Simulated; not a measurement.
# HfO2 (P2_1/c): V_O (site 1), q = +1, part 2 of 2

How does the lattice of HfO2 (P2_1/c) respond to V_O (site 1) at charge +1, and which states lie at the filling edge? The model is a cell of 96 host atoms with 1 O taken out.

Plane-wave PAW DFT, r2SCAN; relaxation and single points of a defect supercell at fixed charge in a uniform background.

So far: Set-up; Relaxation, r2SCAN.

## (2) Relaxation, r2SCAN (continued)

Level of this step: plane-wave PAW DFT, r2SCAN; relaxation of all atoms of a defect supercell at fixed charge in a uniform background; PAW set soft_1.

The steps of the relaxation:

| step | energy less that of the first step (eV) | largest force component (eV/Å) |
| --- | --- | --- |
| 1 | 0.0000 | 2.3294 |
| 2 | -1.9104 | 1.5508 |
| 3 | -2.7415 | 0.1181 |
| 4 | -2.7520 | 0.0524 |
| 5 | -2.7527 | 0.0311 |
| 6 | -2.7529 | 0.0043 |

The atoms that moved most (Å, from the sites as typed, ahead of the random displacement):

| atom | dx | dy | dz | length |
| --- | --- | --- | --- | --- |
| O90 | -0.162 | 0.004 | -0.051 | 0.170 |
| O81 | -0.046 | -0.093 | 0.108 | 0.150 |
| Hf73 | 0.058 | 0.071 | -0.033 | 0.097 |
| O11 | 0.035 | 0.085 | -0.025 | 0.095 |
| Hf2 | -0.083 | -0.037 | -0.015 | 0.092 |
| O35 | -0.007 | -0.062 | 0.059 | 0.086 |
| Hf87 | 0.017 | -0.045 | 0.060 | 0.077 |
| O22 | 0.015 | 0.033 | -0.067 | 0.076 |

The largest force component ends at 0.0043 eV/Å, within the tolerance of 0.02 eV/Å. The energy fell by 2.75 eV, counted from the randomly displaced start.

Neighbours of the ideal centre at the end:

| atom | distance (Å) |
| --- | --- |
| Hf73 | 2.136 |
| Hf2 | 2.145 |
| Hf87 | 2.214 |
| O90 | 2.369 |
| O22 | 2.500 |
| O81 | 2.648 |
| O92 | 2.743 |
| O35 | 2.748 |
| O11 | 2.752 |

## (3) Single point

The relaxed structure is kept and the sampling changed to a 2×2×2 shifted mesh. This run also reports how far each state near the gap is spread, and the spin density at the nuclei.

The sampling is now a 2×2×2 shifted mesh.

File qp1_M1.point/input.yaml:

```yaml
crystal:
  checkpoint: "../qp1_M1.relax.run"
  host: checkpoint
total_charge: 1
basis:
  ecutwfc: 500
  xc_grid: 2
hamiltonian:
  xc: r2scan
  pseudopotentials: { kind: paw, paw: { folder: soft_1 } }
kpoints:
  mp_grid: { grid: [2, 2, 2], shift: [0.5, 0.5, 0.5] }
magnetization:
  spin_polarized: true
  initial_magnetization: 1
  spin_locking: { lock_magnetization: hard }
scf:
  occupations: { method: fermi_dirac, width: 0.01 }
  max_iter: 80
output:
  forces: true
  eigenvalues: true
  charged_corrections:
    epsilon: [[5.04, 0.0, 0.14], [0.0, 5.07, 0.0], [0.14, 0.0, 4.75]]
    static_epsilon: [[20.65, 0.0, 1.35], [0.0, 18.84, 0.0], [1.35, 0.0, 15.26]]
    defect_position: [0.534971, 0.583262, 0.422132]
  eigenstates: { localisation: true }
  populations: true
  efg: {}
checkpoint:
  read: "../qp1_M1.relax.run"
  write: "../qp1_M1.point.run"
  compress: false
  write_wavefunctions: false
  write_every: 100000
```

On the command line:

```
dft run input.yaml --threads 10 --pin off --max-ram 37683MiB --backend cuda --events-out ev --progress --plain --runs-dir out
```

Numbers of over 12 decimals in the logs are rounded to 6 here.

Output:

```text
[...]
crystal.checkpoint: the structure is that of <dir>, a `relax` run, at its step 6: its result, under r2scan at a charge of 1 e; 95 atoms read, 0 with a starting moment; crystal.structure_sha256 for this input is
Hf: output.efg is read without spin–orbit coupling, which moves field gradients at and beside such atoms by some per cent and up to a factor of two; PAW files take it under magnetization.noncollinear and magnetization.spin_orbit
[...]
GPU FFT provider: cuFFT
GPU libraries: cuBLAS 13.8.2, cuFFT 12.4.0, cuSOLVER 12.3.4
Crystal: 95 atoms, lattice volume = 1107.655 Å³
Basis set: ecut = 500 eV, 28081 PW (Γ), exchange–correlation on 150×160×160 points (8 copies of the dense FFT grid, shifted against one another)
Bands: 726, of which v1, the nominal top of the filled ones, is band 605 counted from 1 (604 counted from 0)
Symmetry: 1 space group operations
[...]
k-points: 4 of 8 (time reversal used)
[...]
Stability of the state it starts from, as read at its close in the collinear treatment: not read, because the mixer in use, unlike msr1, does not test its closes by its own steps (another_mixer); its run was given moments
Starting moments: Σ|m| = 1 μB on 95 of 95 sites; this step starts from the density that it was given
[...]
GPU buffer pool allocated for 480000 grid points (all kernels)
[...]
SCF iter   5: F=-539512.245038 eV  HF=-539512.245038 eV  |F-HF|=2.44e-9  |Δ(HF+E_count)|=   1.42e-8  Δρ=1.25e-6 (↑1.25e-6 ↓1.22e-6)  dr2=5.27e-8  dr2_τ=6.44e-10  dr2_m=8.20e-10  M=1.000 μB ∫|m|=1.053 μB  ethr=8.27e-12  ⟨swp⟩=4.6  Hψ=19563  notcnv=0
SCF 1 converged in 5 iterations: F = -539512.245038 eV  dr2 = 5.27e-8
[...]
some or all of what a close reads of its open shells is tried by no SCF: some or all of their fillings by name were not asked, since the model of its bands would take too long in so large a cell. [...]
this state was not tested for a lower state beside it, because the mixer in use, unlike msr1, does not test its closes by its own steps (another_mixer; see scf.mixing.algorithm and scf.lower_state_search)
SCF converged after 5 iterations
Magnetization: 1.0000 μB (605.0000 up, 604.0000 down)
Absolute magnetization: 1.0519 μB (∫|ρ↑−ρ↓|, with the PAW one-centre terms)
[...]
Per-site moments (μB) at R_I (Å): [(0.000240701, 0.836024), (0.051586, 0.837056), (0.000396016, 0.839689), [... 92 left out ...]
Free energy (F): -539512.245038 eV
[...]
Internal energy: -539512.245038 eV  (E = F + TS)
E sigma→0 (E₀):  -539512.245038 eV
Fermi energy:    15.779092 (↑ 16.121077, ↓ 14.486025) eV
[...]
--- Forces (eV/Å), atoms counted from 1 ---
  atom   1  Hf     0.00454859     0.00087357    -0.00036345
  atom   2  Hf    -0.00324973    -0.00165037    -0.00231062
  [... 8 atoms left out ...]
  atom  11  O      0.00167047    -0.00377604    -0.00077588
  [... 10 atoms left out ...]
  atom  22  O     -0.00224249    -0.00223027     0.00330170
  [... 12 atoms left out ...]
  atom  35  O     -0.00434809     0.00148769     0.00302194
  [... 17 atoms left out ...]
  atom  53  O      0.00023805     0.00118633    -0.00115684
  [... 19 atoms left out ...]
  atom  73  Hf     0.00569326     0.00122892     0.00334941
  [... 7 atoms left out ...]
  atom  81  O      0.00160263     0.00497077    -0.00737001
  [... 5 atoms left out ...]
  atom  87  Hf    -0.00461728     0.00303071    -0.00160846
  [... 2 atoms left out ...]
  atom  90  O      0.00405630    -0.00068906     0.00194323
  [... 1 atom left out ...]
  atom  92  O      0.00231769     0.00311077     0.00121617
  [... 3 atoms left out ...]
  max |Σ_I F_I| component: 1.31e-3 eV/Å
--- PAW observables at the nuclei: V_zz in 10²¹ V/m², potentials from the cell's mean, atoms counted from 1 ---
  [... 2 lines on atoms farther from the defect left out ...]
  atom   2  Hf V_zz =   +32.492747   η = 0.4423   by run symmetry: allowed
            electrostatic potential = -14184.889631 V   contact ρ = 8672075.477604 e/Å³   contact ρ_s (e/Å³): all electrons +5.368064, valence +5.107831
  [... 16 lines on atoms farther from the defect left out ...]
  atom  11  O  V_zz =    +1.394962   η = 0.5657   by run symmetry: allowed
[...]
atom  22  O  V_zz =    -2.344982   η = 0.9858   by run symmetry: allowed
[...]
atom  35  O  V_zz =    -1.163381   η = 0.7584   by run symmetry: allowed
[...]
atom  53  O  V_zz =    +1.208520   η = 0.2733   by run symmetry: allowed
[...]
atom  73  Hf V_zz =   +34.926487   η = 0.3673   by run symmetry: allowed
[...]
atom  81  O  V_zz =    -1.240801   η = 0.6267   by run symmetry: allowed
[...]
atom  87  Hf V_zz =   +25.785782   η = 0.7003   by run symmetry: allowed
[...]
atom  90  O  V_zz =    +1.346368   η = 0.7745   by run symmetry: allowed
[...]
atom  92  O  V_zz =    -1.858555   η = 0.5997   by run symmetry: allowed
[...]
F Makov-Payne    = n/a  (the rows are of the electrons' constant alone; dft place-levels tells what screens the charge)
[...]
--- Band table (eV; the first three rows and the last of 8) ---
[...]
[... further k-points left out ...]
--- Löwdin populations: 95 sites ---
  site symbol       q [e]    m [muB]
     0     Hf     24.4913     0.0038
     1     Hf     24.6097     0.2897
  [... 8 atoms left out ...]
    10      O      6.6786     0.0033
  [... 10 atoms left out ...]
    21      O      6.6741     0.0052
  [... 12 atoms left out ...]
    34      O      6.6822     0.0068
  [... 17 atoms left out ...]
    52      O      6.7215     0.0045
  [... 19 atoms left out ...]
    72     Hf     24.5719     0.2153
  [... 7 atoms left out ...]
    80      O      6.6799     0.0144
  [... 5 atoms left out ...]
    86     Hf     24.6020     0.2300
  [... 2 atoms left out ...]
    89      O      6.7179     0.0148
  [... 1 atom left out ...]
    91      O      6.6819     0.0060
  [... 3 atoms left out ...]
  spilling = 0.002731 (of n_electrons = 1209.000000)
```

It took 27 s on 1 × NVIDIA H100 80GB HBM3 with 10 threads of AMD EPYC 7R13 (Zen 3), shared host; peak memory 5.3 GiB.

The column dr2 measures how far the density is from self-consistency, as an energy; F and HF (Harris–Foulkes) agree once it is small.

Under r2SCAN at a 2×2×2 shifted mesh the largest force component on this structure is 0.01 eV/Å.

States next to the filling edge at the first k-point, on the run's own zero (eigenstates.tsv). The participation number counts the atoms that a state is spread over, of 95; bands count from 0.

| spin | band | energy (eV) | occupation | participation | largest share on | share |
| --- | --- | --- | --- | --- | --- | --- |
| down | 598 | 12.042 | 1.00 | 42.2 | O10 | 0.06 |
| down | 599 | 12.078 | 1.00 | 44.3 | O57 | 0.05 |
| down | 600 | 12.146 | 1.00 | 59.8 | O69 | 0.03 |
| down | 601 | 12.185 | 1.00 | 35.1 | O58 | 0.04 |
| down | 602 | 12.336 | 1.00 | 18.0 | O47 | 0.09 |
| down | 603 | 12.427 | 1.00 | 20.5 | O93 | 0.06 |
| down | 604 | 16.544 | 0.00 | 8.9 | Hf2 | 0.21 |
| down | 605 | 17.299 | 0.00 | 57.5 | Hf2 | 0.04 |
| down | 606 | 17.367 | 0.00 | 62.0 | Hf84 | 0.03 |
| down | 607 | 17.444 | 0.00 | 52.1 | Hf73 | 0.07 |
| down | 608 | 17.559 | 0.00 | 44.6 | Hf73 | 0.08 |
| up | 599 | 12.076 | 1.00 | 44.2 | O57 | 0.05 |
| up | 600 | 12.143 | 1.00 | 59.4 | O69 | 0.03 |
| up | 601 | 12.182 | 1.00 | 34.6 | O58 | 0.05 |
| up | 602 | 12.330 | 1.00 | 17.8 | O47 | 0.10 |
| up | 603 | 12.426 | 1.00 | 20.4 | O93 | 0.06 |
| up | 604 | 15.015 | 1.00 | 8.3 | Hf2 | 0.23 |
| up | 605 | 17.272 | 0.00 | 46.8 | Hf2 | 0.07 |
| up | 606 | 17.352 | 0.00 | 59.6 | Hf84 | 0.04 |
| up | 607 | 17.409 | 0.00 | 41.4 | Hf73 | 0.09 |
| up | 608 | 17.511 | 0.00 | 47.4 | Hf73 | 0.07 |
| up | 609 | 17.632 | 0.00 | 55.2 | Hf2 | 0.04 |

Under r2SCAN at the first k-point of a 2×2×2 shifted mesh, the highest filled state is spin up, spread over 8 of 95 atoms, and the lowest empty one, 1.53 eV above it, is spin down, spread over 9 of 95 atoms.

Löwdin populations of the atoms near the centre, and their excess over far atoms of the same element, which can also hold differences between inequivalent host sites (the log counts sites from 0):

| atom | distance from the centre (Å) | electrons | excess |
| --- | --- | --- | --- |
| Hf73 | 2.14 | 24.572 | 0.089 |
| Hf2 | 2.15 | 24.610 | 0.127 |
| Hf87 | 2.21 | 24.602 | 0.119 |
| O90 | 2.37 | 6.718 | 0.023 |
| O22 | 2.50 | 6.674 | -0.021 |
| O81 | 2.65 | 6.680 | -0.015 |
| O92 | 2.74 | 6.682 | -0.013 |
| O35 | 2.75 | 6.682 | -0.013 |

The largest moments in the atoms' spheres: Hf2 0.05, Hf87 0.04, Hf73 0.03, O90 0.02, O81 0.02, O22 0.01 μB.

Contact couplings A = (2/3) μ0 ge μB gN μN ρs / (2S h), for each element's most abundant magnetic isotope:

| atom | isotope | distance from the centre (Å) | contact spin density (e/Å³) | A (MHz) |
| --- | --- | --- | --- | --- |
| Hf2 | 177Hf | 2.15 | 5.37 | 144.3 |
| Hf73 | 177Hf | 2.14 | 4.08 | 109.6 |
| Hf87 | 177Hf | 2.21 | 2.08 | 56.0 |
| O90 | 17O | 2.37 | 0.167 | -15.0 |
| O80 | 17O | 4.23 | 0.166 | -14.9 |
| Hf15 | 177Hf | 4.53 | 0.441 | 11.9 |
| O81 | 17O | 2.65 | 0.125 | -11.3 |
| Hf86 | 177Hf | 4.24 | 0.367 | 9.9 |
| O92 | 17O | 2.74 | 0.107 | -9.6 |
| O68 | 17O | 4.19 | 0.0773 | -6.9 |

From the caveats of place-levels on the r2SCAN run of this state at a 2×2×2 shifted mesh, each cut to its opening words:

- charge +1 (1 μB): flagged: stability check not made

## (4) Outcome

| Item | Value |
| --- | --- |
| charge | +1 |
| total moment | 1.00 μB, locked in the input |
| energy gained in the first finished relaxation of this state as set up | 2.75 eV, from the randomly displaced start |
| largest displacement from the ideal sites | 0.17 Å |
| atoms nearest to the centre | Hf 2.14, Hf 2.15, Hf 2.21, O 2.37, O 2.50, O 2.65 Å |
| correction by place-levels, image charge and alignment (r2SCAN) | 0.02 eV |
| highest filled state at the first k-point | spin up, spread over 8 of 95 atoms |
| lowest empty state at the first k-point | 1.53 eV above it, spin down, spread over 9 of 95 atoms |
| largest contact hyperfine coupling | 144 MHz (177Hf, Hf2) |

What this shows: At charge +1 the cell relaxes by 2.75 eV from its start (a figure that depends in part on that start) in its first finished relaxation; after the last one (r2SCAN) atoms stand up to 0.17 Å from the ideal sites; at the first k-point the highest filled state is spread over 8 of 95 atoms and the lowest empty one lies 1.53 eV above it. place-levels (r2SCAN) holds charge +1 at 1 μB, and puts (+2/+1) at 2.84 eV and (+1/0) at 3.38 eV above the valence top, with a gap of 4.60 eV. The energy fell by 2.753 eV from the randomly displaced start; against the sites as typed, O90 ends farthest off, by 0.17 Å. Against a neutral run at the same places, place-levels reads the difference in charge as narrow (1.07 Å where it is widest against the cell, wide from 1.75 Å); the carrier so read can be that of either run. What this leaves open: r2SCAN makes the gap too small and tends to spread out bound carriers; spin–orbit coupling, which can matter with heavy atoms, is left out.

[Logs are printed without paths, hosts, clocks, repeated set-up lines and the standing remarks that a program may print on its own settings, such as how far it seeks lower states.]

[Hosts, paths, dates, database ids (printed as entryN), source tags and the programs' standing remarks are cut or masked in the printed files.]

[A defect's name tells the site on which it was built; relaxed atoms can leave that site.]

[For some hosts the program warned that the k-mesh of the response run may be too coarse for force constants and the static dielectric constant; such warnings are not shown here.]
